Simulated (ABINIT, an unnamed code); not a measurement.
# Quasiparticle gap of LiBr (Fm-3m) in ABINIT, part 2 of 3

How does a plane-wave GW calculation on LiBr (Fm-3m) run from the first input to the gap?

ABINIT 10.8.3.22 (patched build); PBE and many-body steps on it, plane waves. Known limits of the many-body steps: not at the basis limit; no spin-orbit coupling; coarse k mesh.

So far. Step 2 (Ground state): The gap is direct, at Γ.

## Step 3: Bands along the symmetry lines

Level of this step: DFT, PBE, plane waves, norm-conserving pseudopotentials (ABINIT).

The cheap functional maps the bands first; the places of the edges decide which points the dearer methods must see.

Input file run.abi:

```
acell 3*1.0 Angstrom
rprim 
  0.000000000000 2.750650000000 2.750650000000
  2.750650000000 0.000000000000 2.750650000000
  2.750650000000 2.750650000000 0.000000000000
ntypat 2
znucl 3 35
natom 2
typat 1 2
xred 
  0.000000000000 0.000000000000 0.000000000000
  0.500000000000 0.500000000000 0.500000000000
pp_dirpath "pseudos"
pseudos "Li.upf, Br.upf"
ecut 33
iscf -2
irdden 1
kptopt 0
nkpt 50
kpt 
  0.00000000 0.00000000 0.00000000
  0.06250000 0.00000000 0.06250000
  0.12500000 0.00000000 0.12500000
  0.18750000 0.00000000 0.18750000
  0.25000000 0.00000000 0.25000000
  0.31250000 0.00000000 0.31250000
  0.37500000 0.00000000 0.37500000
  0.43750000 0.00000000 0.43750000
  0.50000000 0.00000000 0.50000000
  0.51562500 0.03125000 0.51562500
  0.53125000 0.06250000 0.53125000
  0.54687500 0.09375000 0.54687500
  0.56250000 0.12500000 0.56250000
  0.57812500 0.15625000 0.57812500
  0.59375000 0.18750000 0.59375000
  0.60937500 0.21875000 0.60937500
  0.62500000 0.25000000 0.62500000
  0.37500000 0.37500000 0.75000000
  0.32812500 0.32812500 0.65625000
  0.28125000 0.28125000 0.56250000
  0.23437500 0.23437500 0.46875000
  0.18750000 0.18750000 0.37500000
  0.14062500 0.14062500 0.28125000
  0.09375000 0.09375000 0.18750000
  0.04687500 0.04687500 0.09375000
  0.00000000 0.00000000 0.00000000
  0.06250000 0.06250000 0.06250000
  0.12500000 0.12500000 0.12500000
  0.18750000 0.18750000 0.18750000
  0.25000000 0.25000000 0.25000000
  0.31250000 0.31250000 0.31250000
  0.37500000 0.37500000 0.37500000
  0.43750000 0.43750000 0.43750000
  0.50000000 0.50000000 0.50000000
  0.50000000 0.46875000 0.53125000
  0.50000000 0.43750000 0.56250000
  0.50000000 0.40625000 0.59375000
  0.50000000 0.37500000 0.62500000
  0.50000000 0.34375000 0.65625000
  0.50000000 0.31250000 0.68750000
  0.50000000 0.28125000 0.71875000
  0.50000000 0.25000000 0.75000000
  0.50000000 0.21875000 0.71875000
  0.50000000 0.18750000 0.68750000
  0.50000000 0.15625000 0.65625000
  0.50000000 0.12500000 0.62500000
  0.50000000 0.09375000 0.59375000
  0.50000000 0.06250000 0.56250000
  0.50000000 0.03125000 0.53125000
  0.50000000 0.00000000 0.50000000
istwfk *1
nband 12
nbdbuf 2
tolwfr 1e-08
nstep 40
prtwf 0
prtvol 0
indata_prefix "in"
outdata_prefix "out"
tmpdata_prefix "tmp"
```

On the command line:

```
abinit run.abi > log
```

Numbers of over 12 decimals in the logs are rounded to 6 here.

The program printed:

```text
.Version 10.8.3.22 of ABINIT. v10.8.2 released Aug 2026.

 Symmetries : space group Fm -3 m (#225); Bravais cF (face-center cubic)
[... echo of the input left out ...]
== DATASET  1 ==================================================================
-   mpi_nproc: 1, omp_nthreads: -1 (-1 if OMP is not activated)

--- !DatasetInfo
iteration_state: {dtset: 1, }
dimensions: {natom: 2, nkpt: 50, mband: 12, nsppol: 1, nspinor: 1, nspden: 1, mpw: 2637, }
cutoff_energies: {ecut:  33.0, pawecutdg:  -1.0, }
electrons: {nelect:   1.00000000E+01, charge:   0.00000000E+00, occopt:   1.00000000E+00, tsmear:   1.00000000E-02, }

 Real(R)+Recip(G) space primitive vectors, cartesian coordinates (Bohr,Bohr^-1):
 R(1)=  0.0000000  5.1979752  5.1979752  G(1)= -0.0961913  0.0961913  0.0961913
 R(2)=  5.1979752  0.0000000  5.1979752  G(2)=  0.0961913 -0.0961913  0.0961913
 R(3)=  5.1979752  5.1979752  0.0000000  G(3)=  0.0961913  0.0961913 -0.0961913
 Unit cell volume ucvol=  2.8088762E+02 bohr^3
 Angles (23,13,12)=  6.00000000E+01  6.00000000E+01  6.00000000E+01 degrees

 getcut: wavevector=  0.0000  0.0000  0.0000  ngfft=  40  40  40
         ecut(hartree)=     33.000   => boxcut(ratio)=   2.10421

--- Pseudopotential description ------------------------------------------------
- Li Generated using ONCVPSP code by D. R. Hamann
-  3.00000   3.00000  171031                  znucl, zion, pspdat
12 -101130 1 -1 1944                          pspcod,pspxc,lmax,lloc,mmax
     nproj     2     2     0
  pspatm : epsatm=    2.74360059
         --- l  ekb(1:nproj) -->
             0   -4.951544   -1.544797
             1   -2.250661   -0.474685
 pspatm: atomic psp has been read  and splines computed

- Br Generated using ONCVPSP code by D. R. Hamann
- 35.00000   7.00000  171031                  znucl, zion, pspdat
12 -101130 2 -1 1098                          pspcod,pspxc,lmax,lloc,mmax
     nproj     2     2     2
  pspatm : epsatm=   11.64859065
         --- l  ekb(1:nproj) -->
             0    8.455549    0.878460
[...]
pspatm: atomic psp has been read  and splines computed

--------------------------------------------------------------------------------

================================================================================
 prteigrs : about to open file out_EIG
 Non-SCF case, kpt    1 (  0.00000  0.00000  0.00000), residuals and eigenvalues=
  2.47E-09  5.81E-09  1.33E-09  1.89E-09  5.30E-09  8.12E-09  2.68E-09  4.27E-09
  7.24E-09  7.81E-09  5.92E-08  1.03E-07
 -1.6073E+00 -4.7083E-01  2.2829E-02  2.2829E-02  2.2829E-02  2.0430E-01
  4.0939E-01  4.0939E-01  4.0939E-01  4.7298E-01  4.7298E-01  4.7298E-01
 Non-SCF case, kpt    2 (  0.06250  0.00000  0.06250), residuals and eigenvalues=
  7.03E-09  1.48E-09  3.19E-09  1.94E-09  3.64E-09  4.61E-09  6.64E-09  8.99E-10
  3.12E-09  3.66E-09  1.95E-09  3.57E-06
 -1.6072E+00 -4.7003E-01  1.7366E-02  2.0952E-02  2.0952E-02  2.1225E-01
[...]
Non-SCF case, kpt    3 (  0.12500  0.00000  0.12500), residuals and eigenvalues=
  4.49E-09  8.29E-09  9.25E-10  1.15E-09  1.68E-09  7.44E-09  2.08E-09  5.65E-09
  7.92E-09  9.27E-09  8.72E-09  9.05E-05
[...]
Non-SCF case, kpt   49 (  0.50000  0.03125  0.53125), residuals and eigenvalues=
[...]
Non-SCF case, kpt   50 (  0.50000  0.00000  0.50000), residuals and eigenvalues=
[...]
-1.6072E+00 -4.4658E-01 -8.2814E-02 -1.8860E-02 -1.8860E-02  2.5238E-01
  2.8458E-01  4.4981E-01  4.7990E-01  4.7990E-01  6.0339E-01  6.6821E-01

--- !ResultsGS
iteration_state: {dtset: 1, }
comment   : Summary of ground state results
lattice_vectors:
- [  0.0000000,   5.1979752,   5.1979752, ]
- [  5.1979752,   0.0000000,   5.1979752, ]
- [  5.1979752,   5.1979752,   0.0000000, ]
lattice_lengths: [   7.35105,    7.35105,    7.35105, ]
lattice_angles: [ 60.000,  60.000,  60.000, ] # degrees, (23, 13, 12)
lattice_volume:   2.8088762E+02
convergence: {deltae:  0.000E+00, res2:  0.000E+00, residm:  9.943E-09, diffor:  0.000E+00, }
etotal    :  -2.30510544E+01
entropy   :   0.00000000E+00
fermie    :   2.28292420E-02
cartesian_stress_tensor: null
pressure_GPa: null
xred      :
- [  0.0000E+00,   0.0000E+00,   0.0000E+00, Li]
- [  5.0000E-01,   5.0000E-01,   5.0000E-01, Br]
cartesian_forces: null
force_length_stats: {min: null, max: null, mean: null, }

 Integrated electronic density in atomic spheres:
 ------------------------------------------------
 Atom  Sphere_radius  Integrated_density
[...]
================================================================================

 ----iterations are completed or convergence reached----

 Mean square residual over all n,k,spin=   43.051E-10; max=  99.430E-10
 reduced coordinates (array xred) for    2 atoms
       0.000000000000      0.000000000000      0.000000000000
       0.500000000000      0.500000000000      0.500000000000

 cartesian coordinates (angstrom) at end:
[...]
length scales=  1.889726125908  1.889726125908  1.889726125908 bohr
              =  1.000000000000  1.000000000000  1.000000000000 angstroms
 prteigrs : about to open file out_EIG
 Eigenvalues (hartree) for nkpt=  50  k points:
 kpt#   1, nband= 12, wtk=  1.00000, kpt=  0.0000  0.0000  0.0000 (reduced coord)
[...]
kpt#   2, nband= 12, wtk=  1.00000, kpt=  0.0625  0.0000  0.0625 (reduced coord)
[...]
kpt#   3, nband= 12, wtk=  1.00000, kpt=  0.1250  0.0000  0.1250 (reduced coord)
[...]
kpt#  49, nband= 12, wtk=  1.00000, kpt=  0.5000  0.0313  0.5313 (reduced coord)
  -1.60719   -0.44659   -0.08235   -0.01972   -0.01886    0.25358    0.28634    0.44828
   0.47317    0.48074    0.60956    0.66665
 kpt#  50, nband= 12, wtk=  1.00000, kpt=  0.5000  0.0000  0.5000 (reduced coord)
  -1.60719   -0.44658   -0.08281   -0.01886   -0.01886    0.25238    0.28458    0.44981
   0.47990    0.47990    0.60339    0.66821

== END DATASET(S) ==============================================================
================================================================================

 -outvars: echo values of variables after computation  --------
            nband          12
             nkpt          50
          spgroup         225
 [... the other variables as echoed above ...]

 Calculation completed.
```

Numbers from this step:

- gap: 4.933 eV
- k of the valence top: 0.0938, 0.0938, 0.1875
- k of the conduction bottom: 0, 0, 0
- least direct gap: 4.938 eV

The gap is 4.933 eV, −0.005 eV from the run before at this level.

The electronic bands at the labelled points (eV, zero at the top of the highest filled band; v1 is the highest filled band, c1 the lowest empty one):

```tsv
point	v4	v3	v2	v1	c1	c2	c3	c4
Γ	-13.44	0.00	0.00	0.00	4.93	10.51	10.51	10.51
halfway	-13.13	-1.59	-0.62	-0.62	7.16	8.25	8.36	11.05
X	-12.78	-2.88	-1.14	-1.14	6.24	7.12	11.61	12.43
halfway	-12.78	-2.78	-1.38	-1.07	6.42	7.54	11.30	11.59
U	-12.80	-2.49	-1.85	-0.86	6.64	8.73	10.30	10.57
jump to K	-12.80	-2.49	-1.85	-0.86	6.64	8.73	10.30	10.57
halfway	-13.12	-1.81	-0.90	-0.09	6.72	8.86	8.96	9.34
Γ	-13.44	0.00	0.00	0.00	4.93	10.51	10.51	10.51
halfway	-13.21	-1.68	-0.14	-0.14	5.97	9.20	9.20	9.74
L	-12.97	-2.88	-0.27	-0.27	5.62	8.11	8.11	11.75
halfway	-12.88	-2.60	-1.34	-0.61	7.06	7.88	9.22	10.67
W	-12.78	-2.14	-2.14	-1.14	8.01	8.57	9.45	9.45
halfway	-12.78	-2.68	-1.47	-1.14	6.76	7.83	10.60	10.98
X	-12.78	-2.88	-1.14	-1.14	6.24	7.12	11.61	12.43
```

The electronic bands as a text plot (rows in eV, shown from -8.0 to 10.6 only):

```
   10.2 |++++     +       ++       ++++++++  ++        ++  ++
    9.4 |  ++   ++         ++++++++++    ++++         +++++ +
    8.6 |    +++         ++ +++++            +++    ++   ++++
    7.9 |     ++++     ++                       ++++++++++++ ++
    7.1 |     +++++++++    ++++++                     +     ++ ++
    6.3 |    +    +++++++++      ++         +       ++        +++
    5.5 |  ++                      +++   +++ +++++++
    4.8 |++                           +++
    4.0 |
    3.2 |
    2.4 |
    1.7 |
    0.9 |
    0.1 |****                 *******************
   -0.7 |  ********     ******  *****    **      ********
   -1.4 |    ***   *******  **** **        **         ** ********
   -2.2 |       ***      ********            ***       ******
   -3.0 |          ******                       *******      ****
   -3.7 |
   -4.5 |
   -5.3 |
   -6.1 |
   -6.8 |
   -7.6 |
         Γ           X  U|K            Γ         L        W     X
```

## Step 4: Empty states on the mesh, 4×4×4 mesh, 141 bands

The sums over transitions need many empty states on a uniform mesh; this step solves for them.

Input file run.abi:

```
acell 3*1.0 Angstrom
rprim 
  0.000000000000 2.750650000000 2.750650000000
  2.750650000000 0.000000000000 2.750650000000
  2.750650000000 2.750650000000 0.000000000000
ntypat 2
znucl 3 35
natom 2
typat 1 2
xred 
  0.000000000000 0.000000000000 0.000000000000
  0.500000000000 0.500000000000 0.500000000000
pp_dirpath "pseudos"
pseudos "Li.upf, Br.upf"
ecut 33
ngkpt 4 4 4
nshiftk 1
shiftk 0 0 0
kptopt 1
chksymbreak 0
iscf -2
irdden 1
istwfk *1
nband 141
nbdbuf 12
tolwfr 1e-09
nstep 60
prtvol 0
indata_prefix "in"
outdata_prefix "out"
tmpdata_prefix "tmp"
```

On the command line:

```
abinit run.abi > log
```

The program printed:

```text
.Version 10.8.3.22 of ABINIT. v10.8.2 released Aug 2026.

 Symmetries : space group Fm -3 m (#225); Bravais cF (face-center cubic)
[... echo of the input left out ...]
== DATASET  1 ==================================================================
-   mpi_nproc: 1, omp_nthreads: -1 (-1 if OMP is not activated)

--- !DatasetInfo
iteration_state: {dtset: 1, }
dimensions: {natom: 2, nkpt: 8, mband: 141, nsppol: 1, nspinor: 1, nspden: 1, mpw: 2637, }
cutoff_energies: {ecut:  33.0, pawecutdg:  -1.0, }
electrons: {nelect:   1.00000000E+01, charge:   0.00000000E+00, occopt:   1.00000000E+00, tsmear:   1.00000000E-02, }

 Real(R)+Recip(G) space primitive vectors, cartesian coordinates (Bohr,Bohr^-1):
 R(1)=  0.0000000  5.1979752  5.1979752  G(1)= -0.0961913  0.0961913  0.0961913
 R(2)=  5.1979752  0.0000000  5.1979752  G(2)=  0.0961913 -0.0961913  0.0961913
 R(3)=  5.1979752  5.1979752  0.0000000  G(3)=  0.0961913  0.0961913 -0.0961913
 Unit cell volume ucvol=  2.8088762E+02 bohr^3
 Angles (23,13,12)=  6.00000000E+01  6.00000000E+01  6.00000000E+01 degrees

 getcut: wavevector=  0.0000  0.0000  0.0000  ngfft=  40  40  40
         ecut(hartree)=     33.000   => boxcut(ratio)=   2.10421

--- Pseudopotential description ------------------------------------------------
- Li Generated using ONCVPSP code by D. R. Hamann
-  3.00000   3.00000  171031                  znucl, zion, pspdat
12 -101130 1 -1 1944                          pspcod,pspxc,lmax,lloc,mmax
     nproj     2     2     0
  pspatm : epsatm=    2.74360059
         --- l  ekb(1:nproj) -->
             0   -4.951544   -1.544797
             1   -2.250661   -0.474685
 pspatm: atomic psp has been read  and splines computed

- Br Generated using ONCVPSP code by D. R. Hamann
- 35.00000   7.00000  171031                  znucl, zion, pspdat
12 -101130 2 -1 1098                          pspcod,pspxc,lmax,lloc,mmax
     nproj     2     2     2
  pspatm : epsatm=   11.64859065
         --- l  ekb(1:nproj) -->
             0    8.455549    0.878460
[...]
pspatm: atomic psp has been read  and splines computed

--------------------------------------------------------------------------------

================================================================================
 prteigrs : about to open file out_EIG
 Non-SCF case, kpt    1 (  0.00000  0.00000  0.00000), residuals and eigenvalues=
  7.44E-11  1.82E-11  2.05E-11  2.78E-10  4.70E-10  2.27E-11  1.68E-11  2.01E-10
  9.29E-10  1.41E-10  8.50E-11  8.19E-10  1.36E-11  2.72E-11  4.72E-10  5.28E-11
  6.73E-11  3.50E-10  9.30E-10  3.76E-11  4.87E-11  2.67E-10  1.11E-10  2.48E-10
[...]
7.90E-10  1.51E-09  6.11E-06  5.01E-10  1.86E-09
 -1.6073E+00 -4.7083E-01  2.2829E-02  2.2829E-02  2.2829E-02  2.0430E-01
  4.0939E-01  4.0939E-01  4.0939E-01  4.7298E-01  4.7298E-01  4.7298E-01
  5.0909E-01  5.0909E-01  5.3549E-01  8.4102E-01  1.1043E+00  1.1043E+00
[...]
4.1731E+00  4.1771E+00  4.1771E+00  4.1771E+00  4.1816E+00  4.1816E+00
  4.1875E+00  4.1875E+00  4.1959E+00  4.1959E+00  4.1959E+00  4.3278E+00
[...]
prteigrs : prtvol=0 or 1, do not print more k-points.

--- !ResultsGS
iteration_state: {dtset: 1, }
comment   : Summary of ground state results
lattice_vectors:
- [  0.0000000,   5.1979752,   5.1979752, ]
- [  5.1979752,   0.0000000,   5.1979752, ]
- [  5.1979752,   5.1979752,   0.0000000, ]
lattice_lengths: [   7.35105,    7.35105,    7.35105, ]
lattice_angles: [ 60.000,  60.000,  60.000, ] # degrees, (23, 13, 12)
lattice_volume:   2.8088762E+02
convergence: {deltae:  0.000E+00, res2:  0.000E+00, residm:  9.999E-10, diffor:  0.000E+00, }
etotal    :  -2.30510544E+01
entropy   :   0.00000000E+00
fermie    :   2.28292420E-02
cartesian_stress_tensor: null
pressure_GPa: null
xred      :
- [  0.0000E+00,   0.0000E+00,   0.0000E+00, Li]
- [  5.0000E-01,   5.0000E-01,   5.0000E-01, Br]
cartesian_forces: null
force_length_stats: {min: null, max: null, mean: null, }

 Integrated electronic density in atomic spheres:
 ------------------------------------------------
 Atom  Sphere_radius  Integrated_density
[...]
================================================================================

 ----iterations are completed or convergence reached----

 Mean square residual over all n,k,spin=   33.293E-11; max=  99.989E-11
 reduced coordinates (array xred) for    2 atoms
       0.000000000000      0.000000000000      0.000000000000
       0.500000000000      0.500000000000      0.500000000000

 cartesian coordinates (angstrom) at end:
    1      0.000000     0.000000     0.000000
    2      2.750650     2.750650     2.750650
 length scales=  1.889726125908  1.889726125908  1.889726125908 bohr
              =  1.000000000000  1.000000000000  1.000000000000 angstroms
 prteigrs : about to open file out_EIG
 Eigenvalues (hartree) for nkpt=   8  k points:
 kpt#   1, nband=141, wtk=  0.01563, kpt=  0.0000  0.0000  0.0000 (reduced coord)
[...]
4.02795    4.15961    4.15961    4.15961    4.17309    4.17309    4.17309    4.17713
   4.17713    4.17713    4.18165    4.18165    4.18749    4.18749    4.19588    4.19588
   4.19588    4.32780    4.32780    4.40551    4.40551
 prteigrs : prtvol=0 or 1, do not print more k-points.

== END DATASET(S) ==============================================================
================================================================================

 -outvars: echo values of variables after computation  --------
            nband         141
             nkpt           8
          spgroup         225
 [... the other variables as echoed above ...]

 Calculation completed.
```

This step gave:

* gap: 4.938 eV
* k of the valence top: 0, 0, 0
* k of the conduction bottom: 0, 0, 0
* least direct gap: 4.938 eV
* k points computed: 8
* lowest point of the top converged band, above the valence top: 112.4290 eV

On this mesh the gap is 4.938 eV.

## Step 5: Screening, 4×4×4 mesh, 129 bands, screening to 217.7 eV

The RPA dielectric matrix is built and inverted for each q.

This step: RPA screening on PBE, plane waves, norm-conserving pseudopotentials.

Changes to run.abi since step 4:

```diff
@@ -20,10 +20,11 @@
 chksymbreak 0
-iscf -2
-irdden 1
 istwfk *1
-nband 141
-nbdbuf 12
-tolwfr 1e-09
-nstep 60
-prtvol 0
+occopt 1
+irdwfk 1
+optdriver 3
+nband 129
+ecuteps 8
+inclvkb 2
+awtr 1
+symchi 1
 indata_prefix "in"
```

On the command line:

```
abinit run.abi > log
```

The program printed:

```text
.Version 10.8.3.22 of ABINIT. v10.8.2 released Aug 2026.

 Symmetries : space group Fm -3 m (#225); Bravais cF (face-center cubic)
[... echo of the input left out ...]
== DATASET  1 ==================================================================
-   mpi_nproc: 1, omp_nthreads: -1 (-1 if OMP is not activated)

--- !DatasetInfo
iteration_state: {dtset: 1, }
dimensions: {natom: 2, nkpt: 8, mband: 129, nsppol: 1, nspinor: 1, nspden: 1, mpw: 2637, }
cutoff_energies: {ecut:  33.0, pawecutdg:  -1.0, }
electrons: {nelect:   1.00000000E+01, charge:   0.00000000E+00, occopt:   1.00000000E+00, tsmear:   1.00000000E-02, }

 SCREENING: Calculation of the susceptibility and dielectric matrices

 Based on a program developped by R.W. Godby, V. Olevano, G. Onida, and L. Reining.
 Incorporated in ABINIT by V. Olevano, G.-M. Rignanese, and M. Torrent.
.Using double precision arithmetic ; gwpc =  8

[... cell and pseudopotentials left out ...]
--------------------------------------------------------------------------------

 ==== K-mesh for the wavefunctions ====
 Number of points in the irreducible wedge :     8
[... list of points left out ...]
 Together with 48 symmetry operations and time-reversal symmetry
 yields    64 points in the full Brillouin Zone.

 ==== Q-mesh for the screening function ====
 Number of points in the irreducible wedge :     8
[... list of points left out ...]
 Together with 48 symmetry operations and time-reversal symmetry
 yields    64 points in the full Brillouin Zone.

 setmesh: FFT mesh size selected  =    30x   30x   30
          total number of points  =        27000

 vcoul_init : cutoff-mode = AUXILIARY_FUNCTION
 q-points for optical limit:   1
     1)      0.000010    0.000020    0.000030

- screening: taking advantage of time-reversal symmetry
- Maximum band index for partially occupied states nbvw = 5
- Remaining bands to be divided among processors   nbcw = 124
- Number of bands treated by each node ~124

 Number of electrons calculated from density =   10.0000; Expected =   10.0000
 average of density, n =  0.035601
 r_s =    1.8857
 omega_plasma =   18.2008 [eV]

 calculating chi0 at frequencies [eV] :
  1    0.000000E+00    0.000000E+00
  2    0.000000E+00    1.820075E+01

--------------------------------------------------------------------------------
  q-point number  1        q = ( 0.000000, 0.000000, 0.000000) [r.l.u.]
--------------------------------------------------------------------------------
[... chi0 elements left out ...]
 For q-point:  0.000010 0.000020 0.000030
  dielectric constant =   3.3214
  dielectric constant without local fields =   3.9328

  Average fulfillment of the sum rule on Im[epsilon] for q-point    1 :     89.66  [%]
[... wings left out ...]
  q-point number  2        q = ( 0.250000, 0.000000, 0.000000) [r.l.u.]
--------------------------------------------------------------------------------
[... chi0 elements left out ...]
  Average fulfillment of the sum rule on Im[epsilon] for q-point    2 :     95.81  [%]

 [... 6 further q-points ...]
```

This step gave:

```yaml
eps_infinity_with_local_fields_on_this_mesh_along_the_program_s_q_direction: 3.321
the_same_without_local_fields: 3.933
plasma_frequency: 18.20 eV
plane_waves_in_the_screening_matrix: 307
```

Local fields lower ε∞ by 16 %. On a Γ-centred mesh this coarse the value itself is usually too large, while a short band sum pulls it down.

(Part 2 of 3 ends here.)

[Paths, hosts, dates, memory and timing lines, banners, echoed tables and standing remarks are left out of the program output.]

[Logs are printed without paths, hosts, clocks, repeated set-up lines and the standing remarks that a program may print on its own settings, such as how far it seeks lower states.]

[Runs of the session that timed out or met a known fault of the program may be left out.]

[Hosts, paths, dates, database ids (printed as entryN), source tags and the programs' standing remarks are cut or masked in the printed files.]

[G0W0 gaps are taken among the corrected bands and points alone; a level outside them can change the order at an edge.]

[Where the unnamed code stands beside ABINIT at settings called matched, ABINIT's density can come from a denser mesh and the files from another edition; pairs whose starting gaps differed by over 0.03 eV were left out, so agreement reads better than it is.]
